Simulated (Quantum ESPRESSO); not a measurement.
# LiF (Griceite): the gap against the share of exact exchange, part 3 of 3

How does the gap of LiF (Griceite) depend on the share of exact exchange in a hybrid functional?

Quantum ESPRESSO 7.5; DFT PBE, scalar-relativistic, plane waves, PseudoDojo norm-conserving pseudopotentials, table sr-pbe-0.4.1-standard (the session's first sound run).

So far. Step 7 (Hybrid run, α = 0.2): At α = 0.2 the gap is 11.562 eV, +616 meV from α = 0.15.

### Step 8. Hybrid run, α = 0.25

Level of this step: DFT PBE0-type hybrid, scalar-relativistic, plane waves, PseudoDojo norm-conserving pseudopotentials, table sr-pbe-0.4.1-standard (Quantum ESPRESSO).

Against step 7, at the same geometry, the exact exchange changes.

scf.in reads:

```
&control
   calculation = 'scf'
   prefix = 'x'
   outdir = './tmp'
   pseudo_dir = './pseudo'
   tprnfor = .false.
   tstress = .false.
/
&system
   ibrav = 0
   nat = 2
   ntyp = 2
   ecutwfc = 84.0
   input_dft = 'pbe0'
   occupations = 'fixed'
   nbnd = 7
   nqx1 = 4
   nqx2 = 4
   nqx3 = 4
   ecutfock = 126
   exx_fraction = 0.25
/
&electrons
   conv_thr = 1.0d-08
   mixing_beta = 0.7
   electron_maxstep = 100
/
ATOMIC_SPECIES
 Li      6.9400  Li.upf
 F      18.9984  F.upf
CELL_PARAMETERS angstrom
     0.000000000    2.014000000    2.014000000
     2.014000000    0.000000000    2.014000000
     2.014000000    2.014000000    0.000000000
ATOMIC_POSITIONS crystal
 Li     0.000000000   0.000000000   0.000000000
 F      0.500000000   0.500000000   0.500000000
K_POINTS automatic
 4 4 4 0 0 0
```

Command:

```sh
> OMP_NUM_THREADS=1 mpirun -n 4 pw.x -nk 4 -in scf.in > scf.out
```

The program printed:

```text
[banner, memory and clock lines left out]
Program PWSCF v.7.5

     IMPORTANT: XC functional enforced from input :
     Exchange-correlation= PBE0
                           (   6   4   8   4   0   0   0)
     EXX-fraction              =        0.25
     Any further DFT definition will be discarded
     Please, verify this is what you really want

     EXX fraction changed:   0.25
     Message from routine setup :
     BEWARE: nonlinear core correction is not consistent with hybrid XC
[...]
estimated scf accuracy    <          6.3E-09 Ry

     convergence has been achieved in   2 iterations

     Using ACE for calculation of exact exchange
     ACE projected onto     7 (nbndproj) and applied to     7 (nbnd) bands

!!   total energy              =     -63.57760907 Ry
     Harris-Foulkes estimate   =     -63.57760908 Ry
     est. exchange err (dexx)  =          4.2E-10 Ry
     - averaged Fock potential =       6.10119836 Ry
     + Fock energy (ACE)       =      -3.05060393 Ry

     EXX self-consistency reached

     XML data file, charge density, pseudopotentials, collected wavefunctions
```

Elapsed: 4.4 s, on 4 MPI ranks of Arm Neoverse V2, shared host; peak memory 0.1 GiB.

At α = 0.25 the gap is 12.181 eV, +619 meV from α = 0.2.

### Step 9. Hybrid run, α = 0.3

Against step 8, at the same geometry, the exact exchange changes.

scf.in: that of step 8 with these lines changed.

```diff
@@ -20,3 +20,3 @@
    ecutfock = 126
-   exx_fraction = 0.25
+   exx_fraction = 0.3
 /
```

The program printed:

```text
[banner, memory and clock lines left out]
Program PWSCF v.7.5

     IMPORTANT: XC functional enforced from input :
     Exchange-correlation= PBE0
                           (   6   4   8   4   0   0   0)
     EXX-fraction              =        0.25
     Any further DFT definition will be discarded
     Please, verify this is what you really want

     EXX fraction changed:   0.30
     Message from routine setup :
     BEWARE: nonlinear core correction is not consistent with hybrid XC
[...]
estimated scf accuracy    <          8.3E-10 Ry

     convergence has been achieved in   1 iterations

     Using ACE for calculation of exact exchange
     ACE projected onto     7 (nbndproj) and applied to     7 (nbnd) bands

!!   total energy              =     -63.49731632 Ry
     Harris-Foulkes estimate   =     -63.49731632 Ry
     est. exchange err (dexx)  =          9.4E-10 Ry
     - averaged Fock potential =       7.32456703 Ry
     + Fock energy (ACE)       =      -3.66228915 Ry

     EXX self-consistency reached

     XML data file, charge density, pseudopotentials, collected wavefunctions
```

It took 4.5 s on 4 MPI ranks; peak memory 0.11 GiB; 18 s of CPU time.

At α = 0.3 the gap is 12.802 eV, +622 meV from α = 0.25.

### Step 10. Hybrid run, α = 0.35

The geometry of step 9 again, with the exact exchange changed.

scf.in: that of step 9 with these lines changed.

```diff
@@ -20,3 +20,3 @@
    ecutfock = 126
-   exx_fraction = 0.3
+   exx_fraction = 0.35
 /
```

The program printed:

```text
[banner, memory and clock lines left out]
Program PWSCF v.7.5

     IMPORTANT: XC functional enforced from input :
     Exchange-correlation= PBE0
                           (   6   4   8   4   0   0   0)
     EXX-fraction              =        0.25
     Any further DFT definition will be discarded
     Please, verify this is what you really want

     EXX fraction changed:   0.35
     Message from routine setup :
     BEWARE: nonlinear core correction is not consistent with hybrid XC
[...]
estimated scf accuracy    <          2.3E-09 Ry

     convergence has been achieved in   1 iterations

     Using ACE for calculation of exact exchange
     ACE projected onto     7 (nbndproj) and applied to     7 (nbnd) bands

!!   total energy              =     -63.41722374 Ry
     Harris-Foulkes estimate   =     -63.41722374 Ry
     est. exchange err (dexx)  =          2.9E-09 Ry
     - averaged Fock potential =       8.54881642 Ry
     + Fock energy (ACE)       =      -4.27442150 Ry

     EXX self-consistency reached

     XML data file, charge density, pseudopotentials, collected wavefunctions
```

Wall time 4.5 s (4 MPI ranks); peak memory 0.11 GiB.

At α = 0.35 the gap is 13.425 eV, +623 meV from α = 0.3.

### Step 11. Hybrid run, α = 0.4

Against step 10, at the same geometry, the exact exchange changes.

scf.in: that of step 10 with these lines changed.

```diff
@@ -20,3 +20,3 @@
    ecutfock = 126
-   exx_fraction = 0.35
+   exx_fraction = 0.4
 /
```

The program printed:

```text
[banner, memory and clock lines left out]
Program PWSCF v.7.5

     IMPORTANT: XC functional enforced from input :
     Exchange-correlation= PBE0
                           (   6   4   8   4   0   0   0)
     EXX-fraction              =        0.25
     Any further DFT definition will be discarded
     Please, verify this is what you really want

     EXX fraction changed:   0.40
     Message from routine setup :
     BEWARE: nonlinear core correction is not consistent with hybrid XC
[...]
estimated scf accuracy    <          5.6E-09 Ry

     convergence has been achieved in   1 iterations

     Using ACE for calculation of exact exchange
     ACE projected onto     7 (nbndproj) and applied to     7 (nbnd) bands

!!   total energy              =     -63.33732765 Ry
     Harris-Foulkes estimate   =     -63.33732765 Ry
     est. exchange err (dexx)  =          8.1E-09 Ry
     - averaged Fock potential =       9.77395999 Ry
     + Fock energy (ACE)       =      -4.88700701 Ry

     EXX self-consistency reached

     XML data file, charge density, pseudopotentials, collected wavefunctions
```

Wall time 4.4 s (4 MPI ranks); peak memory 0.11 GiB; 17 s of CPU time.

At α = 0.4 the gap is 14.051 eV, +626 meV from α = 0.35.

### Step 12. Hybrid run, α = 0.45

The geometry of step 11 again, with the exact exchange changed.

scf.in: that of step 11 with these lines changed.

```diff
@@ -20,3 +20,3 @@
    ecutfock = 126
-   exx_fraction = 0.4
+   exx_fraction = 0.45
 /
```

The program printed:

```text
[banner, memory and clock lines left out]
Program PWSCF v.7.5

     IMPORTANT: XC functional enforced from input :
     Exchange-correlation= PBE0
                           (   6   4   8   4   0   0   0)
     EXX-fraction              =        0.25
     Any further DFT definition will be discarded
     Please, verify this is what you really want

     EXX fraction changed:   0.45
     Message from routine setup :
     BEWARE: nonlinear core correction is not consistent with hybrid XC
[...]
estimated scf accuracy    <          8.4E-09 Ry

     convergence has been achieved in   1 iterations

     Using ACE for calculation of exact exchange
     ACE projected onto     7 (nbndproj) and applied to     7 (nbnd) bands

!!   total energy              =     -63.25762450 Ry
     Harris-Foulkes estimate   =     -63.25762451 Ry
     est. exchange err (dexx)  =          3.1E-09 Ry
     - averaged Fock potential =      11.00004410 Ry
     + Fock energy (ACE)       =      -5.50006390 Ry

     EXX self-consistency reached

     XML data file, charge density, pseudopotentials, collected wavefunctions
```

Run time: 5.2 s. Hardware: 4 MPI ranks; peak memory 0.11 GiB; 20 s of CPU time.

At α = 0.45 the gap is 14.679 eV, +628 meV from α = 0.4.

### Step 13. Outcome

```json
{
  "α = 0.01": "gap 9.234 eV",
  "α = 0.05": "gap 9.721 eV",
  "α = 0.1": "gap 10.332 eV",
  "α = 0.15": "gap 10.946 eV",
  "α = 0.2": "gap 11.562 eV",
  "α = 0.25": "gap 12.181 eV",
  "α = 0.3": "gap 12.802 eV",
  "α = 0.35": "gap 13.425 eV",
  "α = 0.4": "gap 14.051 eV",
  "α = 0.45": "gap 14.679 eV"
}
```

What this shows: The gap grows almost linearly with the share α of exact exchange: E_g = 9.10 eV + 12.37 eV · α, with a largest miss of 14 meV. The exchange is unscreened, so its long-range part is mixed in too and converges slowly with the mesh. The gap is read on the 4×4×4 mesh, with exchange summed on 4×4×4 points; an extremum off the mesh would lower it, and a coarse exchange sum shifts gap and slope. Total energies of these runs are not comparable with the semilocal one. The pseudopotentials and their core corrections were made with PBE.

[Launcher and loader lines and one remark on files are left out of these logs.]

[Logs are printed without paths, hosts, clocks, repeated set-up lines and the standing remarks that a program may print on its own settings, such as how far it seeks lower states.]

[Hosts, paths, dates, database ids (printed as entryN), source tags and the programs' standing remarks are cut or masked in the printed files.]
